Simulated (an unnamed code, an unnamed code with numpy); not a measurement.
# Th3N4: band edges against volume, part 3 of 3

Wanted: the band edges of Th3N4 over a range of volumes.

unnamed code; DFT PBEsol, scalar-relativistic, plane waves, PAW.

So far, gap (eV): step 3 (curvature at the band edges) 1.39; step 6 (V/V0 1.05) 1.54; step 9 (V/V0 1.025) 1.46.

## 10. Another volume, V/V0 0.975

The next volume of the series.

The cell differs from the one that the last finished run ended in (a 9.546 → 9.321 Å, b 9.546 → 9.321 Å, c 9.546 → 9.321 Å, α 23.5 → 23.8°, β 23.5 → 23.8°, γ 23.5 → 23.8°).

Input file input.yaml:

```yaml
crystal:
  lattice:
    - [1.9212175917, 1.1092154938, 9.0532736834]
    - [-1.9212175917, 1.1092154938, 9.0532736834]
    - [0.0, -2.2184309875, 9.0532736834]
  atoms:
    - { symbol: Th, position: [1.0, 0.0, 0.0] }
    - { symbol: Th, position: [0.2217405347, 0.2217405347, 0.2217405347] }
    - { symbol: Th, position: [0.7782594653, 0.7782594653, 0.7782594653] }
    - { symbol: "N", position: [0.3768617894, 0.3768617894, 0.3768617894] }
    - { symbol: "N", position: [0.6231382106, 0.6231382106, 0.6231382106] }
    - { symbol: "N", position: [0.1327483349, 0.1327483349, 0.1327483349] }
    - { symbol: "N", position: [0.8672516651, 0.8672516651, 0.8672516651] }
kpoints:
  mp_grid: { grid: [9, 9, 9] }
hamiltonian:
  xc: pbesol
scf:
  occupations: { method: gaussian, width: 0.02 }
output:
  forces: true
  stress: true
  eigenvalues: true
relax:
  adjacent_minimum: "off"
  f_tol: 0.001
  max_steps: 60
  cell: { stress_tol: 0.02, fix: [volume] }
```

Launch:

```bash
$ dft run input.yaml --threads 4 --pin off --max-ram 9216MiB --backend cpu --events-out ev --progress --plain --runs-dir out
```

Numbers of over 12 decimals in the logs are rounded to 6 here.

The log of the run:

```text
[...]
Crystal: 7 atoms, lattice volume = 115.758 Å³
Basis set: ecut = 420 eV, 2239 PW (Γ), FFT grids on a1−a3, a2−a3, a3, exchange–correlation on 54×54×128 points (8 copies of the dense FFT grid, shifted against one another)
Bands: 35, of which v1, the nominal top of the filled ones, is band 28 counted from 1 (27 counted from 0)
Symmetry: 12 space group operations
[...]
- [0, -2.226178, 8.990371]
  atoms:
    - { symbol: Th, position: [1.0, 5.551115123125783e-17, -5.551115123125783e-17] }
    - { symbol: Th, position: [0.222244, 0.222244, 0.222244] }
    - { symbol: Th, position: [0.777756, 0.777756, 0.777756] }
    - { symbol: N, position: [0.376996, 0.376996, 0.376996] }
    - { symbol: N, position: [0.623004, 0.623004, 0.623004] }
    - { symbol: N, position: [0.132450, 0.132450, 0.132450] }
    - { symbol: N, position: [0.867550, 0.867550, 0.867550] }
[key lines of the parts left out:]
SCF converged after 5 iterations
Free energy (F): -40694.064057 eV
Fermi energy:    14.801911 eV
P = ⅓ Tr σ = -0.4362 GPa (-4.362 kbar)
```

It took 19 s on 4 threads of AMD EPYC 9B45 (Zen 5), shared host; peak memory 0.69 GiB; 72 s of CPU time.

Relaxation path:

```
step  energy less that of the first step (eV)  largest force component (eV/Å)  pressure (GPa)  volume (Å³)
   1                                   0.0000                          0.2948            0.42       115.76
   2                                   0.0491                          1.0642           -2.28       115.76
   3                                  -0.0069                          0.0183           -0.49       115.76
   4                                  -0.0070                          0.0096           -0.42       115.76
   5                                  -0.0070                          0.0029           -0.42       115.76
   6                                  -0.0070                          0.0006           -0.42       115.76
  7*                                  -0.0072                          0.0005           -0.42       115.76
   8                                  -0.0072                          0.0004           -0.44       115.76
  9*                                  -0.0072                          0.0004           -0.44       115.76
```

Relaxation steps marked * repeat the geometry before them on a plane-wave basis chosen anew for their cell, so energy and pressure can jump there. Relaxation step 2 was tried and not accepted.

The run keeps the 12 symmetry operations that it works with, so distortions that break them were not tested.

```
conventional cell, symmetrised  before   after  change
                         a (Å)   3.842   3.856  +0.3 %
                         b (Å)   3.842   3.856  +0.3 %
                         c (Å)  27.160  26.971  -0.7 %
              volume (Å³/atom)   16.54   16.54  -0.0 %
```

The atoms that moved most (Å, as changes of fractional coordinates times the final cell):

```
atom     dx     dy      dz  length
 Th3  0.000  0.000  -0.014   0.014
 Th2  0.000  0.000   0.014   0.014
  N6  0.000  0.000  -0.008   0.008
  N7  0.000  0.000   0.008   0.008
```

The relaxed structure:

```
Th N
1.0
     1.92793    1.11309    8.99037
    -1.92793    1.11309    8.99037
     0.00000   -2.22618    8.99037
Th N
3 4
Direct
  0.00000 0.00000 0.00000
  0.22224 0.22224 0.22224
  0.77776 0.77776 0.77776
  0.37700 0.37700 0.37700
  0.62300 0.62300 0.62300
  0.13245 0.13245 0.13245
  0.86755 0.86755 0.86755
```

The relaxation ends with a largest force component of 4.5e-4 eV/Å.

## 11. Band mesh and path, V/V0 0.975

Input file input.yaml:

```yaml
crystal:
  lattice:
    - [1.9279269751, 1.113089158, 8.9903706893]
    - [-1.9279269751, 1.113089158, 8.9903706893]
    - [0.0, -2.226178316, 8.9903706893]
  atoms:
    - { symbol: Th, position: [1.0, 0.0, 0.0] }
    - { symbol: Th, position: [0.222244496, 0.222244496, 0.222244496] }
    - { symbol: Th, position: [0.777755504, 0.777755504, 0.777755504] }
    - { symbol: "N", position: [0.376996384, 0.376996384, 0.376996384] }
    - { symbol: "N", position: [0.623003616, 0.623003616, 0.623003616] }
    - { symbol: "N", position: [0.1324501238, 0.1324501238, 0.1324501238] }
    - { symbol: "N", position: [0.8675498762, 0.8675498762, 0.8675498762] }
kpoints:
  mp_grid: { grid: [9, 9, 9] }
  band_path:
    path:
      - [[0.0, 0.0, 0.0], [0.5, 0.5, 0.5], [0.82311421, 0.17688579, 0.5]]
      - [[0.5, -0.17688579, 0.17688579], [0.5, 0.0, 0.0], [0.0, 0.0, 0.0], [0.33844289, -0.33844289, 0.0]]
      - [[0.66155711, 0.0, 0.33844289], [0.5, 0.0, 0.5], [0.0, 0.0, 0.0]]
    npoints: 8
hamiltonian:
  xc: pbesol
scf:
  occupations: { method: gaussian, width: 0.01 }
  n_extra_bands: 13
output:
  eigenvalues: true
  boltztrap: { nscf_kmesh: [12, 12, 12] }
checkpoint:
  read: start.run
  write: ck
  compress: false
  write_wavefunctions: false
  write_every: 100000
```

The log of the run:

```text
[...]
Crystal: 7 atoms, lattice volume = 115.758 Å³
Basis set: ecut = 420 eV, 2281 PW (Γ), FFT grids on a1−a3, a2−a3, a3
Bands: 41, of which v1, the nominal top of the filled ones, is band 28 counted from 1 (27 counted from 0)
Symmetry: 12 space group operations
[...]
k-points: 85 of 729
[...]
--- Band table (eV; the first three rows and the last of 85) ---
  k-point 0: bands = [... 24 lower, 11.6689, 12.9390, 12.9390, 13.4647, 15.8826, 16.1980, 16.3787, 16.3787, ... 9 higher]
  k-point 1: bands = [... 24 lower, 12.2827, 12.6464, 12.9545, 13.3521, 15.9198, 16.0149, 16.5260, 16.7884, ... 9 higher]
  k-point 2: bands = [... 24 lower, 12.4996, 12.7017, 13.0471, 13.2447, 15.6616, 16.2455, 16.8706, 16.9389, ... 9 higher]
  k-point 84: bands = [... 24 lower, 12.2231, 12.7414, 12.9852, 13.3454, 16.0844, 16.3982, 16.6073, 16.7644, ... 9 higher]
[key lines of the parts left out:]
SCF converged after 2 iterations
Free energy (F): -40694.064054 eV
Fermi energy:    14.801795 eV
```

Run time: 6.2 s. Hardware: 4 threads; peak memory 0.73 GiB.

## 12. Effective masses, V/V0 0.975

input.yaml, the sections that differ from step 11:

```yaml
kpoints:
  mp_grid: { grid: [9, 9, 9] }
output:
  eigenvalues: true
  eigenstates:
    kpoints:
      - [0.0, -0.5, -0.5]
      - [0.002454713, -0.502454713, -0.5]
      - [0.001417229, -0.498582771, -0.502834458]
      - [0.011446895, -0.488553105, -0.488553105]
      - [0.002737876, -0.500733612, -0.502004265]
      - [0.000733612, -0.502737876, -0.497995735]
      - [0.009829922, -0.493641567, -0.491905823]
      - [-0.006358433, -0.509829922, -0.508094177]
      [... 98 more points cut here ...]
# crystal, hamiltonian, scf, checkpoint: as in step 11
```

The log of the run:

```text
[...]
Crystal: 7 atoms, lattice volume = 115.758 Å³
Basis set: ecut = 420 eV, 2281 PW (Γ), FFT grids on a1−a3, a2−a3, a3
Bands: 41, of which v1, the nominal top of the filled ones, is band 28 counted from 1 (27 counted from 0)
Symmetry: 12 space group operations
[...]
k-points: 85 of 729
[...]
--- Band table (eV; the first three rows and the last of 85) ---
  k-point 0: bands = [... 24 lower, 11.6689, 12.9390, 12.9390, 13.4647, 15.8826, 16.1980, 16.3787, 16.3787, ... 9 higher]
  k-point 1: bands = [... 24 lower, 12.2827, 12.6464, 12.9545, 13.3521, 15.9198, 16.0149, 16.5260, 16.7884, ... 9 higher]
  k-point 2: bands = [... 24 lower, 12.4996, 12.7017, 13.0471, 13.2447, 15.6616, 16.2455, 16.8706, 16.9389, ... 9 higher]
  k-point 84: bands = [... 24 lower, 12.2231, 12.7414, 12.9852, 13.3454, 16.0844, 16.3982, 16.6073, 16.7644, ... 9 higher]
[key lines of the parts left out:]
SCF converged after 2 iterations
Free energy (F): -40694.064054 eV
Fermi energy:    14.801795 eV
```

It took 4.1 s on 4 threads; peak memory 0.67 GiB; 15 s of CPU time.

At V/V0 = 0.975 the gap is 1.32 eV, from k = (0, -0.66, -0.34) to F, against 1.46 eV (S0 to F) at 1.025.

## 13. Another volume, V/V0 0.95

The next volume of the series.

The cell differs from the one that the last finished run ended in (a 9.262 → 9.241 Å, b 9.262 → 9.241 Å, c 9.262 → 9.241 Å, α 24.0 → 23.8°, β 24.0 → 23.8°, γ 24.0 → 23.8°).

Input file input.yaml:

```yaml
crystal:
  lattice:
    - [1.9046545469, 1.0996528154, 8.9752243368]
    - [-1.9046545469, 1.0996528154, 8.9752243368]
    - [0.0, -2.1993056308, 8.9752243368]
  atoms:
    - { symbol: Th, position: [1.0, 0.0, 0.0] }
    - { symbol: Th, position: [0.2217405347, 0.2217405347, 0.2217405347] }
    - { symbol: Th, position: [0.7782594653, 0.7782594653, 0.7782594653] }
    - { symbol: "N", position: [0.3768617894, 0.3768617894, 0.3768617894] }
    - { symbol: "N", position: [0.6231382106, 0.6231382106, 0.6231382106] }
    - { symbol: "N", position: [0.1327483349, 0.1327483349, 0.1327483349] }
    - { symbol: "N", position: [0.8672516651, 0.8672516651, 0.8672516651] }
kpoints:
  mp_grid: { grid: [9, 9, 9] }
hamiltonian:
  xc: pbesol
scf:
  occupations: { method: gaussian, width: 0.02 }
output:
  forces: true
  stress: true
  eigenvalues: true
relax:
  adjacent_minimum: "off"
  f_tol: 0.001
  max_steps: 60
  cell: { stress_tol: 0.02, fix: [volume] }
```

The log of the run:

```text
[...]
Crystal: 7 atoms, lattice volume = 112.789 Å³
Basis set: ecut = 420 eV, 2201 PW (Γ), FFT grids on a1−a3, a2−a3, a3, exchange–correlation on 54×54×128 points (8 copies of the dense FFT grid, shifted against one another)
Bands: 35, of which v1, the nominal top of the filled ones, is band 28 counted from 1 (27 counted from 0)
Symmetry: 12 space group operations
[...]
- [0, -2.217116, 8.831607]
  atoms:
    - { symbol: Th, position: [1.0, 0.0, 5.551115123125783e-17] }
    - { symbol: Th, position: [0.222799, 0.222799, 0.222799] }
    - { symbol: Th, position: [0.777201, 0.777201, 0.777201] }
    - { symbol: N, position: [0.377074, 0.377074, 0.377074] }
    - { symbol: N, position: [0.622926, 0.622926, 0.622926] }
    - { symbol: N, position: [0.132061, 0.132061, 0.132061] }
    - { symbol: N, position: [0.867939, 0.867939, 0.867939] }
[key lines of the parts left out:]
SCF converged after 5 iterations
Free energy (F): -40694.036605 eV
Fermi energy:    15.247025 eV
P = ⅓ Tr σ = 3.4678 GPa (34.678 kbar)
```

It took 21 s on 4 threads; peak memory 0.69 GiB.

Relaxation path:

| step | energy less that of the first step (eV) | largest force component (eV/Å) | pressure (GPa) | volume (Å³) |
| --- | --- | --- | --- | --- |
| 1 | 0.0000 | 0.6177 | 5.45 | 112.79 |
| 2 | 0.1625 | 1.9851 | -0.01 | 112.79 |
| 3 | -0.0322 | 0.0564 | 3.39 | 112.79 |
| 4 | -0.0324 | 0.0228 | 3.50 | 112.79 |
| 5 | -0.0325 | 0.0114 | 3.49 | 112.79 |
| 6 | -0.0325 | 0.0022 | 3.50 | 112.79 |
| 7 | -0.0325 | 0.0001 | 3.50 | 112.79 |
| 8* | -0.0331 | 0.0004 | 3.50 | 112.79 |
| 9 | -0.0331 | 0.0001 | 3.47 | 112.79 |
| 10* | -0.0332 | 0.0001 | 3.47 | 112.79 |

Relaxation steps marked * repeat the geometry before them on a plane-wave basis chosen anew for their cell, so energy and pressure can jump there. Relaxation step 2 was tried and not accepted.

The run keeps the 12 symmetry operations that it works with, so distortions that break them were not tested.

| conventional cell, symmetrised | before | after | change |
| --- | --- | --- | --- |
| a (Å) | 3.809 | 3.840 | +0.8 % |
| b (Å) | 3.809 | 3.840 | +0.8 % |
| c (Å) | 26.926 | 26.495 | -1.6 % |
| volume (Å³/atom) | 16.11 | 16.11 | -0.0 % |

The atoms that moved most (Å, as changes of fractional coordinates times the final cell):

```csv
atom,dx,dy,dz,length
Th2,0.000,0.000,0.028,0.028
Th3,0.000,0.000,-0.028,0.028
N6,0.000,0.000,-0.018,0.018
N7,0.000,0.000,0.018,0.018
N5,0.000,0.000,-0.006,0.006
N4,0.000,0.000,0.006,0.006
```

The relaxation ends with a largest force component of 9.3e-5 eV/Å.

## 14. Bands over the whole zone, V/V0 0.95

Input file input.yaml:

```yaml
crystal:
  lattice:
    - [1.9200785645, 1.1085578761, 8.8316073]
    - [-1.9200785645, 1.1085578761, 8.8316073]
    - [0.0, -2.2171157522, 8.8316073]
  atoms:
    - { symbol: Th, position: [1.0, 0.0, 0.0] }
    - { symbol: Th, position: [0.2227987122, 0.2227987122, 0.2227987122] }
    - { symbol: Th, position: [0.7772012878, 0.7772012878, 0.7772012878] }
    - { symbol: "N", position: [0.3770742745, 0.3770742745, 0.3770742745] }
    - { symbol: "N", position: [0.6229257255, 0.6229257255, 0.6229257255] }
    - { symbol: "N", position: [0.1320609908, 0.1320609908, 0.1320609908] }
    - { symbol: "N", position: [0.8679390092, 0.8679390092, 0.8679390092] }
kpoints:
  mp_grid: { grid: [9, 9, 9] }
  band_path:
    path:
      - [[0.0, 0.0, 0.0], [0.5, 0.5, 0.5], [0.82282954, 0.17717046, 0.5]]
      - [[0.5, -0.17717046, 0.17717046], [0.5, 0.0, 0.0], [0.0, 0.0, 0.0], [0.33858523, -0.33858523, 0.0]]
      - [[0.66141477, 0.0, 0.33858523], [0.5, 0.0, 0.5], [0.0, 0.0, 0.0]]
    npoints: 8
hamiltonian:
  xc: pbesol
scf:
  occupations: { method: gaussian, width: 0.01 }
  n_extra_bands: 13
output:
  eigenvalues: true
  boltztrap: { nscf_kmesh: [12, 12, 12] }
checkpoint:
  read: start.run
  write: ck
  compress: false
  write_wavefunctions: false
  write_every: 100000
```

The log of the run:

```text
[...]
Crystal: 7 atoms, lattice volume = 112.789 Å³
Basis set: ecut = 420 eV, 2201 PW (Γ), FFT grids on a1−a3, a2−a3, a3
Bands: 41, of which v1, the nominal top of the filled ones, is band 28 counted from 1 (27 counted from 0)
Symmetry: 12 space group operations
[...]
k-points: 85 of 729
[...]
--- Band table (eV; the first three rows and the last of 85) ---
  k-point 0: bands = [... 24 lower, 12.0741, 13.3206, 13.3206, 13.8756, 16.3846, 16.6457, 16.7142, 16.7142, ... 9 higher]
  k-point 1: bands = [... 24 lower, 12.6914, 13.0387, 13.3479, 13.7650, 16.3376, 16.4811, 16.8739, 17.2083, ... 9 higher]
  k-point 2: bands = [... 24 lower, 12.9360, 13.1091, 13.4677, 13.6788, 16.0783, 16.6883, 17.2532, 17.4248, ... 9 higher]
  k-point 84: bands = [... 24 lower, 12.6191, 13.1538, 13.3881, 13.7592, 16.5528, 16.8625, 16.9665, 17.2579, ... 9 higher]
[key lines of the parts left out:]
SCF converged after 2 iterations
Free energy (F): -40694.036601 eV
Fermi energy:    15.246954 eV
```

It took 5.8 s on 4 threads; peak memory 0.72 GiB; 21 s of CPU time.

## 15. Effective masses, V/V0 0.95

input.yaml, the sections that differ from step 14:

```yaml
kpoints:
  mp_grid: { grid: [9, 9, 9] }
output:
  eigenvalues: true
  eigenstates:
    kpoints:
      - [0.0, -0.5, -0.5]
      - [0.00244472, -0.50244472, -0.5]
      - [0.00141146, -0.49858854, -0.502822919]
      - [0.011244752, -0.488755248, -0.488755248]
      - [0.002726731, -0.500730625, -0.501996105]
      - [0.000730625, -0.502726731, -0.498003895]
      - [0.009679918, -0.493777438, -0.49204876]
      - [-0.006222562, -0.509679918, -0.50795124]
      [... 98 more points cut here ...]
# crystal, hamiltonian, scf, checkpoint: as in step 14
```

The log of the run:

```text
[...]
Crystal: 7 atoms, lattice volume = 112.789 Å³
Basis set: ecut = 420 eV, 2201 PW (Γ), FFT grids on a1−a3, a2−a3, a3
Bands: 41, of which v1, the nominal top of the filled ones, is band 28 counted from 1 (27 counted from 0)
Symmetry: 12 space group operations
[...]
k-points: 85 of 729
[...]
--- Band table (eV; the first three rows and the last of 85) ---
  k-point 0: bands = [... 24 lower, 12.0741, 13.3206, 13.3206, 13.8756, 16.3846, 16.6457, 16.7142, 16.7142, ... 9 higher]
  k-point 1: bands = [... 24 lower, 12.6914, 13.0387, 13.3479, 13.7650, 16.3376, 16.4811, 16.8739, 17.2083, ... 9 higher]
  k-point 2: bands = [... 24 lower, 12.9360, 13.1091, 13.4677, 13.6788, 16.0783, 16.6883, 17.2532, 17.4248, ... 9 higher]
  k-point 84: bands = [... 24 lower, 12.6191, 13.1538, 13.3881, 13.7592, 16.5528, 16.8625, 16.9665, 17.2579, ... 9 higher]
[key lines of the parts left out:]
SCF converged after 2 iterations
Free energy (F): -40694.036601 eV
Fermi energy:    15.246954 eV
```

It took 4.1 s on 4 threads; peak memory 0.66 GiB; 14 s of CPU time.

Principal masses from central differences at 0.008 and 0.03 1/Å; none where several bands meet, where no mass tensor could be fitted or where the gap at the point is too small for a parabola. Band extrema:

| band | point | k1 | k2 | k3 | valleys in the zone | degeneracy | E - E_VBM (eV) | direct gap there (eV) | m1 (m_e) | m2 (m_e) | m3 (m_e) | DOS mass of one valley (m_e) | conductivity mass (m_e) | non-parabolicity (1/eV) |
| --- | --- | --- | --- | --- | --- | --- | --- | --- | --- | --- | --- | --- | --- | --- |
| conduction | F | 0 | -0.5 | -0.5 | 3 | 1 | 1.268 | 1.975 | 0.453 | 0.688 | 4.11 | 1.09 | 0.769 | - |
| valence | (0,-0.66,-0.34) | 0 | 0.3418 | -0.3418 | 6 | 1 | 0 | 1.786 | 0.583 | 0.836 | 11.1 | 1.76 | 1 | - |

At V/V0 = 0.95 the gap is 1.27 eV, from k = (0, -0.66, -0.34) to F, against 1.32 eV (k = (0, -0.66, -0.34) to F) at 0.975.

## 16. The series

This step: DFT PBEsol, scalar-relativistic, plane waves, PAW (unnamed code with numpy post-processing).

Series, by row:

| V/V0 | pressure (GPa) | gap (eV) | VBM | CBM | electron conductivity mass (m_e) | hole conductivity mass (m_e) |
| --- | --- | --- | --- | --- | --- | --- |
| 1.05 | -9.81 | 1.542 | S_0 | F | 0.883 | 1.12 |
| 1.025 | -7.06 | 1.459 | S_0 | F | 0.835 | 1.09 |
| 1 | -4 | 1.388 | Γ-S_2 1.00 | F | 0.821 | 1.07 |
| 0.975 | -0.44 | 1.318 | Γ-S_2 1.00 | F | 0.798 | 1.03 |
| 0.95 | 3.47 | 1.268 | Γ-S_2 1.00 | F | 0.769 | 1 |

Table of gap by pressure:

```csv
pressure (GPa),gap (eV)
-9.81,1.54
-7.06,1.46
-4.00,1.39
-0.44,1.32
3.47,1.27
```

## 17. Summary of results

- V/V0, first and last: 1.05 and 0.95
- pressure (GPa), first and last: -9.81 and 3.47
- gap (eV), first and last: 1.542 and 1.268
- VBM, first and last: S_0 and Γ-S_2 1.00
- electron conductivity mass (m_e), first and last: 0.883 and 0.769
- hole conductivity mass (m_e), first and last: 1.12 and 1

A parabola through the 3 points from -4.0 to 3.5 GPa with the conduction minimum at F gives a gap of 1.31 eV and a slope of -16 meV/GPa at zero pressure. The gap narrows with pressure over the whole range. A real crystal may change phase within this range. Semilocal functionals usually give gaps that are too small, and light masses that are too light along with them. Spin–orbit coupling is left out, which can shift and split bands of the heavier elements. A valley off the symmetry points is so flat that its masses mean little at room temperature. Heavy hole masses rest on level differences of a few meV, which the changing plane-wave count disturbs at this cutoff; they can be off by a quarter.

[Launcher and loader lines and one remark on files are left out of these logs.]

[Logs are printed without paths, hosts, clocks, repeated set-up lines and the standing remarks that a program may print on its own settings, such as how far it seeks lower states.]

[Hosts, paths, dates, database ids (printed as entryN), source tags and the programs' standing remarks are cut or masked in the printed files.]
